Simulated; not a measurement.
An input for the program (Ga2Se3 (Cc)):

```yaml
crystal:
  lattice:
    - [3.33, -5.825, 0.0]
    - [3.33, 5.825, 0.0]
    - [-2.0713146338, 0.0, 6.3297121331]
  atoms:
    - { symbol: Ga, position: [0.2131, 0.7267, 0.9967] }
    - { symbol: Ga, position: [0.7267, 0.2131, 0.4967] }
    - { symbol: Ga, position: [0.5798, 0.4202, 0.0] }
    - { symbol: Ga, position: [0.4202, 0.5798, 0.5] }
    - { symbol: Se, position: [0.6161, 0.1017, 0.1073] }
    - { symbol: Se, position: [0.1017, 0.6161, 0.6073] }
    - { symbol: Se, position: [0.2504, 0.414, 0.1116] }
    - { symbol: Se, position: [0.414, 0.2504, 0.6116] }
    - { symbol: Se, position: [0.9481, 0.7895, 0.1368] }
    - { symbol: Se, position: [0.7895, 0.9481, 0.6368] }
kpoints:
  mp_grid: { grid: [4, 4, 4] }
hamiltonian:
  xc: lda
  pseudopotentials: { kind: paw, source: dft }
scf:
  occupations: { method: fixed }
gw:
  n_empty_bands: 732
  ecut_chi: 120.0
  qp_bands: [v3, c3]
  qp_kpoints: band_edges
  screening: { model: contour_deformation }
```

```sh
dft run input.yaml --threads 16 --pin off --max-ram 82944MiB --backend cuda --events-out ev --progress --plain --runs-dir out --devices 1 --max-vram 78GiB
```

Q: How long will it take on 1 × NVIDIA GB200 (shared by 2 runs) with 16 threads of Arm Neoverse V2, shared host, and how much memory?

It took 4.1 min; on shared hardware allow 2.1 min to 8.2 min. Peak host memory was 10 GiB. The sizes that set the cost: 18225 plane waves a state, 24 irreducible k points, 822 bands summed, 709 plane waves in the screening and 10 SCF cycles.

The screening grows as filled bands × empty bands × pairs of k points, times the square of the screening basis for the matrix.

[Paths, hosts, dates, memory and timing lines, banners, echoed tables and standing remarks are left out of the program output.]

[Logs are printed without paths, hosts, clocks, repeated set-up lines and the standing remarks that a program may print on its own settings, such as how far it seeks lower states.]

[Runs of the session that timed out or met a known fault of the program may be left out.]

[Cells called generated may have been cut or substituted from an entry of the Crystallography Open Database or the Materials Project.]

[Hosts, paths, dates, database ids (printed as entryN), source tags and the programs' standing remarks are cut or masked in the printed files.]
